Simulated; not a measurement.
# A low-energy model for NaCoO2 (R-3m): bands, U and J, part 2 of 3

Wanted: the parameters of a Hubbard-Kanamori model for NaCoO2 (R-3m).

Non-magnetic LDA, then constrained RPA, plane waves, PAW.

So far. Step 2 (LDA bands and orbital weights): The gap is indirect, with the least direct gap 0.11 eV higher.

### 3. Constrained RPA: Co eg, bands c1 to c2, 6×6×6 mesh, medium accuracy

Constrained RPA screens the interaction with every transition except those inside the target bands, which a later many-body model would treat itself.

This step: constrained RPA on LDA, plane waves, PAW.

Contents of input.yaml:

```yaml
crystal:
  lattice:
    - [2.29227751, 4.32971318, 2.29227751]
    - [2.29227751, 2.29227751, 4.32971318]
    - [4.32971318, 2.29227751, 2.29227751]
  atoms:
    - { symbol: Na, position: [0.0, 0.0, 0.0] }
    - { symbol: Co, position: [0.5, 0.5, 0.5] }
    - { symbol: O, position: [0.23059294, 0.23059294, 0.23059294] }
    - { symbol: O, position: [0.76940706, 0.76940706, 0.76940706] }
kpoints:
  mp_grid: { grid: [10, 10, 10] }
hamiltonian:
  xc: lda
scf:
  occupations: { method: gaussian, width: 0.08 }
  n_extra_bands: 19
  max_iter: 150
  lower_state_search: "off"
output:
  crpa:
    kmesh: [6, 6, 6]
    target_bands: [c1, c2]
    projections: [{ species: Co, l: d, shell: 3, orbitals: [dz2, dx2-y2] }]
  local_orbitals:
    kmesh: [6, 6, 6]
    orbitals: [{ species: Co, l: d, shell: 3, orbitals: [dz2, dx2-y2] }]
    window: { bands: [c1, c2] }
    seedname: lo
```

On the command line:

```bash
> dft run input.yaml --threads 4 --pin off --max-ram 9216MiB --backend cpu --events-out ev --progress --plain --runs-dir out
```

Numbers of over 12 decimals in the logs are rounded to 6 here.

The log of the run:

```text
[...]
Crystal: 4 atoms, lattice volume = 37.004 Å³
Basis set: ecut = 420 eV, 701 PW (Γ)
Bands: 38, of which v1, the nominal top of the filled ones, is band 19 counted from 1 (18 counted from 0)
Symmetry: 12 space group operations
[...]
k-points: 116 of 1000
[...]
SCF iter   1: F=—  HF=-7640.519302 eV  |F-HF|=—  |Δ(HF+E_count)|=         —  Δρ=2.41e-2  dr2=1.75e-1  ethr=1.77e-3  ⟨swp⟩=5.5  Hψ=18935  notcnv=0  defer=761
[...]
SCF iter   8: F=-7640.473934 eV  HF=-7640.473934 eV  |F-HF|=5.90e-9  |Δ(HF+E_count)|=   2.06e-8  Δρ=5.92e-6  dr2=7.85e-9  ethr=2.63e-10  ⟨swp⟩=8.5  Hψ=19485  notcnv=0
SCF 1 converged in 8 iterations: F = -7640.473934 eV  dr2 = 7.85e-9
[...]
NSCF: frozen V_eff on 35 k-points
[...]
cRPA screening: q 1/216
cRPA screening: q 2/216
cRPA screening: q 8/216 (q-point 3)
cRPA screening: q 14/216 (q-point 4)
cRPA screening: q 17/216 (q-point 8)
cRPA screening: q 23/216 (q-point 9)
cRPA screening: q 35/216 (q-point 10)
cRPA screening: q 47/216 (q-point 11)
cRPA screening: q 59/216 (q-point 12)
cRPA screening: q 65/216 (q-point 15)
cRPA screening: q 71/216 (q-point 16)
cRPA screening: q 83/216 (q-point 17)
cRPA screening: q 89/216 (q-point 22)
cRPA screening: q 92/216 (q-point 44)
cRPA screening: q 94/216 (q-point 45)
cRPA screening: q 100/216 (q-point 46)
cRPA screening: q 106/216 (q-point 47)
cRPA screening: q 112/216 (q-point 48)
cRPA screening: q 118/216 (q-point 51)
cRPA screening: q 124/216 (q-point 52)
cRPA screening: q 136/216 (q-point 53)
cRPA screening: q 148/216 (q-point 54)
cRPA screening: q 160/216 (q-point 58)
cRPA screening: q 166/216 (q-point 59)
cRPA screening: q 178/216 (q-point 60)
cRPA screening: q 184/216 (q-point 65)
cRPA screening: q 190/216 (q-point 87)
cRPA screening: q 192/216 (q-point 88)
cRPA screening: q 198/216 (q-point 89)
cRPA screening: q 204/216 (q-point 94)
cRPA screening: q 210/216 (q-point 95)
cRPA screening: q 216/216 (q-point 130)
SCF converged after 8 iterations
Free energy (F): -7640.473934 eV
[...]
Internal energy: -7640.473934 eV  (E = F + TS)
E sigma→0 (E₀):  -7640.473934 eV
Fermi energy:    11.218784 eV
[...]
--- Band table (eV; the first three rows and the last of 116) ---
  k-point 0: bands = [... 15 lower, 8.5020, 9.6060, 9.6060, 10.5838, 12.6693, 12.6693, 14.5173, 18.6510, ... 15 higher]
  k-point 1: bands = [... 15 lower, 8.3390, 9.7831, 9.8876, 10.6235, 12.3979, 12.6035, 14.9568, 19.0733, ... 15 higher]
  k-point 2: bands = [... 15 lower, 8.3899, 9.8850, 10.2430, 10.6882, 11.9167, 12.4885, 15.9964, 19.8406, ... 15 higher]
  k-point 115: bands = [... 15 lower, 8.4356, 9.6095, 9.6095, 10.7127, 12.7182, 12.7182, 16.2378, 17.6639, ... 15 higher]
--- cRPA (band scheme, projected local orbitals): target bands 20..21 (1-based), 2 Wannier function(s), 6×6×6 mesh, 42 bands' worth read of 47 solved, ecut_chi 136.0 eV, v(q+G=0) probe_charge, pair densities all_electron ---
  χ-basis size per q: N_G = 127..138
  window electrons = 0.0000, filled by tetrahedron_uncorrected; constrained ε̄⁻¹(q = 0, 0) head = 0.128205; min gauge Gram eig = 0.4699
  Kanamori averages over each shell's own Wannier functions (sites counted from 0, functions from 1):
    Site 1, 3D, 2 of 5 d orbitals (Wannier functions 1, 2; wannier90's mr 1, 4):
      screened: U = 2.1555 eV, U' = 1.3639 eV, J = 0.3958 eV
      screened, to within: U = 5.3e-3 eV, U' = 5.3e-3 eV, J = 5.2e-4 eV
      bare: V = 15.9826 eV, V' = 14.5667 eV, J = 0.7079 eV
  Hermiticity witness max|P − P†| over intra, direct and exchange elements: 3.55e-15 eV (screened), 1.13e-24 eV (bare)
  Reality witness max|Im| over intra, direct and exchange elements: 5.97e-20 eV (screened), 1.07e-18 eV (bare)
```

Wall time 3.9 min (4 threads of Arm Neoverse V2, shared host); peak memory 0.63 GiB.

Numbers from this step:

* U: 2.156 eV
* U prime (inter-orbital): 1.364 eV
* J: 0.3958 eV
* bare V: 15.98 eV
* bare J: 0.7079 eV
* stated bound on U: 0.005242 eV
* U over bare V: 0.1349
* electrons in the window: 0
* head of the constrained inverse dielectric matrix: 0.1282
* least eigenvalue of the projection's overlap: 0.4699
* target functions: 2
* bands in the sums: 42
* r.m.s. miss of the model bands: 0.002822 eV
* width of the target bands: 1.100 eV
* weight of the projected orbitals in the window: 0.5860

On the Co eg shell, screening brings the on-site interaction from 16.0 eV down to U = 2.16 eV.

Kanamori averages over each shell's functions. Crpa shells, by row:

```csv
site,element,shell,orbitals,U (eV),U' (eV),J (eV),bare V (eV),bare V' (eV),bare J (eV),bound on U (eV)
2,Co,3D,2,2.156,1.364,0.3958,15.98,14.57,0.7079,0.005242
```

Density-density elements U_iijj, eV. U matrix, by row:

```csv
orbital,Co2 dz2,Co2 dx2-y2
Co2 dz2,2.156,1.364
Co2 dx2-y2,1.364,2.156
```

Exchange elements U_ijji, eV. J matrix, by row:

```csv
orbital,Co2 dz2,Co2 dx2-y2
Co2 dz2,-,0.396
Co2 dx2-y2,0.396,-
```

Projected local orbitals of the target window. The electronic bands at the labelled points (eV, zero at the Fermi level; # counts the bands kept):

```csv
point,#1,#2
Γ,1.45,1.45
halfway,1.48,1.48
T,1.50,1.50
halfway,0.54,1.07
H2,0.87,0.93
jump to H0,0.87,0.93
halfway,0.95,0.98
L,0.95,1.37
halfway,0.58,1.24
Γ,1.45,1.45
halfway,0.86,0.86
S0,0.86,0.92
jump to S2,0.86,0.92
halfway,1.03,1.10
F,1.09,1.38
halfway,0.76,1.26
Γ,1.45,1.45
```

The same for Kohn-Sham, solved directly:

```csv
point,#1,#2
Γ,1.45,1.45
T,1.50,1.50
H2,0.87,0.93
H0,0.87,0.93
L,0.95,1.37
Γ,1.45,1.45
S0,0.87,0.92
S2,0.87,0.92
F,1.09,1.38
Γ,1.45,1.45
```

The first set of electronic bands as a text plot (rows in eV; labels by their first letter):

```
    1.5 | *****
    1.4 |*                            ***                       *
    1.4 |     **                     *                         *
    1.4 |                    **       * **            ****      *
    1.3 |                      *    *                     *   *
    1.3 |       *           *   *  *                       ***
    1.2 |                        **                  *
    1.2 |                                 *                    *
    1.2 |        *                   *
    1.1 |                                *
    1.1 |      *  *        *                        *****
    1.0 |                                           *
    1.0 |          *                       *  **         *
    1.0 |           *     ****               *  ** *          *
    0.9 |            *****    *     *     *       *
    0.9 |            * *                          *       *
    0.8 |               **                  *                *
    0.8 |       *              *           *    **         *
    0.8 |           *                        ***            *
    0.7 |                          *
    0.7 |                       *
    0.6 |          *
    0.6 |                        *
    0.6 |        **               *
         Γ   T        H|H    L         Γ         S|S   F        Γ
```

Onsite levels, by row:

```csv
orbital,level less Fermi level (eV)
Co2 dz2,0.992
Co2 dx2-y2,0.992
```

Largest distinct elements between sites. Hoppings, by row:

```csv
from,to,cell,distance (Å),t (eV)
Co2 dx2-y2,Co2 dx2-y2,2 0 -2,5.763,0.0955
Co2 dz2,Co2 dz2,0 -2 2,5.763,0.0712
Co2 dx2-y2,Co2 dx2-y2,1 0 -1,2.881,0.0706
Co2 dz2,Co2 dx2-y2,1 -1 0,2.881,0.0469
Co2 dz2,Co2 dz2,0 -1 1,2.881,0.0435
Co2 dx2-y2,Co2 dz2,-2 2 0,5.763,0.042
Co2 dz2,Co2 dz2,1 0 -1,2.881,-0.0376
Co2 dx2-y2,Co2 dx2-y2,1 -1 1,6.128,0.0312
Co2 dz2,Co2 dz2,1 -2 1,4.991,0.0247
Co2 dx2-y2,Co2 dx2-y2,2 -2 0,5.763,0.0227
Co2 dz2,Co2 dz2,-1 1 1,6.128,0.0201
Co2 dx2-y2,Co2 dz2,1 -1 -1,6.128,-0.0193
```

### 4. Constrained RPA: Co t2g, bands v3 to v1, 6×6×6 mesh, medium accuracy

input.yaml, the sections that differ from step 3:

```yaml
output:
  crpa:
    kmesh: [6, 6, 6]
    target_bands: [v3, v1]
    projections: [{ species: Co, l: d, shell: 3, orbitals: [dxz, dyz, dxy] }]
  local_orbitals:
    kmesh: [6, 6, 6]
    orbitals: [{ species: Co, l: d, shell: 3, orbitals: [dxz, dyz, dxy] }]
    window: { bands: [v3, v1] }
    seedname: lo
# crystal, kpoints, hamiltonian, scf: as in step 3
```

The log of the run:

```text
[...]
Crystal: 4 atoms, lattice volume = 37.004 Å³
Basis set: ecut = 420 eV, 701 PW (Γ)
Bands: 38, of which v1, the nominal top of the filled ones, is band 19 counted from 1 (18 counted from 0)
Symmetry: 12 space group operations
[...]
k-points: 116 of 1000
[...]
SCF iter   1: F=—  HF=-7640.519302 eV  |F-HF|=—  |Δ(HF+E_count)|=         —  Δρ=2.41e-2  dr2=1.75e-1  ethr=1.77e-3  ⟨swp⟩=5.5  Hψ=18935  notcnv=0  defer=761
[...]
SCF iter   8: F=-7640.473934 eV  HF=-7640.473934 eV  |F-HF|=5.90e-9  |Δ(HF+E_count)|=   2.06e-8  Δρ=5.92e-6  dr2=7.85e-9  ethr=2.63e-10  ⟨swp⟩=8.5  Hψ=19485  notcnv=0
SCF 1 converged in 8 iterations: F = -7640.473934 eV  dr2 = 7.85e-9
[...]
cRPA screening: q 1/216
cRPA screening: q 2/216
cRPA screening: q 8/216 (q-point 3)
cRPA screening: q 14/216 (q-point 4)
cRPA screening: q 17/216 (q-point 8)
cRPA screening: q 23/216 (q-point 9)
cRPA screening: q 35/216 (q-point 10)
cRPA screening: q 47/216 (q-point 11)
cRPA screening: q 59/216 (q-point 12)
cRPA screening: q 65/216 (q-point 15)
[...]
cRPA screening: q 198/216 (q-point 89)
cRPA screening: q 204/216 (q-point 94)
cRPA screening: q 210/216 (q-point 95)
cRPA screening: q 216/216 (q-point 130)
SCF converged after 8 iterations
Free energy (F): -7640.473934 eV
[...]
Internal energy: -7640.473934 eV  (E = F + TS)
E sigma→0 (E₀):  -7640.473934 eV
Fermi energy:    11.218784 eV
[...]
--- Band table (eV; the first three rows and the last of 116) ---
  k-point 0: bands = [... 15 lower, 8.5020, 9.6060, 9.6060, 10.5838, 12.6693, 12.6693, 14.5173, 18.6510, ... 15 higher]
  k-point 1: bands = [... 15 lower, 8.3390, 9.7831, 9.8876, 10.6235, 12.3979, 12.6035, 14.9568, 19.0733, ... 15 higher]
  k-point 2: bands = [... 15 lower, 8.3899, 9.8850, 10.2430, 10.6882, 11.9167, 12.4885, 15.9964, 19.8406, ... 15 higher]
  k-point 115: bands = [... 15 lower, 8.4356, 9.6095, 9.6095, 10.7127, 12.7182, 12.7182, 16.2378, 17.6639, ... 15 higher]
[...]
bands read: the sum over 38 bands ends inside a degenerate multiplet in 6 slots, whose members it reads at an even weight; the widest, k=0: bands 38 to 39 (counted from 1) at 1/2 each
  χ-basis size per q: N_G = 127..138
[...]
Site 1, 3D, 3 of 5 d orbitals (Wannier functions 1, 2, 3; wannier90's mr 2, 3, 5):
      screened: U = 2.8419 eV, U' = 1.8003 eV, J = 0.4943 eV
      screened, to within: U = 4.1e-3 eV, U' = 4.1e-3 eV, J = 6.5e-4 eV
      bare: V = 20.1052 eV, V' = 18.6347 eV, J = 0.7067 eV
[...]
```

Run time: 6.6 min. Hardware: 4 threads; peak memory 0.62 GiB.

This step gave:

```yaml
u: 2.842 eV
u_prime_inter_orbital: 1.800 eV
j: 0.4943 eV
bare_v: 20.11 eV
bare_j: 0.7067 eV
stated_bound_on_u: 0.004085 eV
u_over_bare_v: 0.1414
electrons_in_the_window: 6
head_of_the_constrained_inverse_dielectric_matrix: 0.1282
least_eigenvalue_of_the_projection_s_overlap: 0.6951
target_functions: 3
bands_in_the_sums: 38
r_m_s_miss_of_the_model_bands: 0.01549 eV
width_of_the_target_bands: 1.236 eV
weight_of_the_projected_orbitals_in_the_window: 0.8776
```

On the Co t2g shell, screening brings the on-site interaction from 20.1 eV down to U = 2.84 eV.

Kanamori averages over each shell's functions. Crpa shells, by row:

```csv
site,element,shell,orbitals,U (eV),U' (eV),J (eV),bare V (eV),bare V' (eV),bare J (eV),bound on U (eV)
2,Co,3D,3,2.842,1.8,0.4943,20.11,18.63,0.7067,0.004085
```

Density-density elements U_iijj, eV. U matrix, by row:

```csv
orbital,Co2 dxz,Co2 dyz,Co2 dxy
Co2 dxz,2.842,1.8,1.8
Co2 dyz,1.8,2.842,1.8
Co2 dxy,1.8,1.8,2.842
```

Exchange elements U_ijji, eV. J matrix, by row:

```csv
orbital,Co2 dxz,Co2 dyz,Co2 dxy
Co2 dxz,-,0.494,0.494
Co2 dyz,0.494,-,0.494
Co2 dxy,0.494,0.494,-
```

Projected local orbitals of the target window. Electronic bands along the path, in eV, zero at the Fermi level; # counts the bands kept:

```csv
point,#1,#2,#3
Γ,-1.61,-1.61,-0.64
halfway,-1.61,-1.61,-0.55
T,-1.61,-1.61,-0.51
halfway,-1.21,-0.91,-0.55
H2,-1.35,-0.73,-0.66
jump to H0,-1.35,-0.73,-0.66
halfway,-1.30,-0.88,-0.65
L,-1.51,-1.03,-0.73
halfway,-1.32,-0.87,-0.50
Γ,-1.61,-1.61,-0.64
halfway,-1.17,-0.72,-0.66
S0,-1.35,-0.71,-0.67
jump to S2,-1.35,-0.71,-0.67
halfway,-1.40,-0.94,-0.70
F,-1.64,-1.03,-0.75
halfway,-1.34,-0.88,-0.56
Γ,-1.61,-1.61,-0.64
```

The same for Kohn-Sham, solved directly:

```csv
point,#1,#2,#3
Γ,-1.61,-1.61,-0.64
T,-1.61,-1.61,-0.51
H2,-1.35,-0.73,-0.66
H0,-1.35,-0.73,-0.66
L,-1.51,-1.03,-0.73
Γ,-1.61,-1.61,-0.64
S0,-1.35,-0.70,-0.67
S2,-1.35,-0.70,-0.67
F,-1.64,-1.03,-0.75
Γ,-1.61,-1.61,-0.64
```

The first set of electronic bands as a text plot (rows in eV; labels by their first letter):

```
   -0.4 |      ***
   -0.5 |    **                   *
   -0.5 |  **     *              * *      **                **
   -0.6 | *                     *   **   *   ***           *  **
   -0.6 |*           *** **           ***   *   ****            *
   -0.7 |           *   *  *   *                    *     *
   -0.7 |          *   *    ***             *   ***  *****
   -0.8 |          *     *                   *
   -0.8 |             *          **            *   *
   -0.9 |         * **    *     *          *  *           ***
   -0.9 |                  *   *   *                *    *   *
   -1.0 |                   * *                      *  *
   -1.1 |        *           *                        **
   -1.1 |
   -1.2 |           *               *     *****               *
   -1.2 |        *** *                    *
   -1.3 |       *                              *
   -1.3 |             *  ***      **     *      **
   -1.4 |      *       **        *  **            **        ****
   -1.4 |      *                *        *          *      *
   -1.5 |                   *  *     *                    *    *
   -1.5 |     *              **         *            *
   -1.6 |     *                       * *                *      *
   -1.6 |*****                         *              ***
         Γ   T        H|H    L         Γ         S|S   F        Γ
```

Onsite levels, by row:

```csv
orbital,level less Fermi level (eV)
Co2 dxz,-0.9688
Co2 dyz,-0.9688
Co2 dxy,-0.9688
```

Largest distinct elements between sites. Hoppings, by row:

```csv
from,to,cell,distance (Å),t (eV)
Co2 dxy,Co2 dyz,0 1 -1,2.881,0.112
Co2 dyz,Co2 dyz,-1 1 0,2.881,-0.095
Co2 dxy,Co2 dxy,2 0 -2,5.763,-0.089
Co2 dxy,Co2 dxy,-1 1 0,2.881,0.0388
Co2 dyz,Co2 dxz,1 -1 0,2.881,0.0287
Co2 dxy,Co2 dxz,-1 -1 2,4.991,-0.0196
Co2 dyz,Co2 dyz,1 1 -1,6.128,-0.0145
Co2 dxz,Co2 dxz,0 3 -3,8.644,-0.0134
Co2 dyz,Co2 dxz,2 -2 0,5.763,0.0078
Co2 dyz,Co2 dxz,-1 -2 3,7.623,0.0063
Co2 dyz,Co2 dyz,1 -2 1,4.991,-0.0059
Co2 dxy,Co2 dxy,-2 1 0,6.772,-0.0052
```

(Part 2 of 3 ends here.)

[Paths, hosts, dates, memory and timing lines, banners, echoed tables and standing remarks are left out of the program output.]

[Logs are printed without paths, hosts, clocks, repeated set-up lines and the standing remarks that a program may print on its own settings, such as how far it seeks lower states.]

[Runs of the session that timed out or met a known fault of the program may be left out.]

[Hosts, paths, dates, database ids (printed as entryN), source tags and the programs' standing remarks are cut or masked in the printed files.]
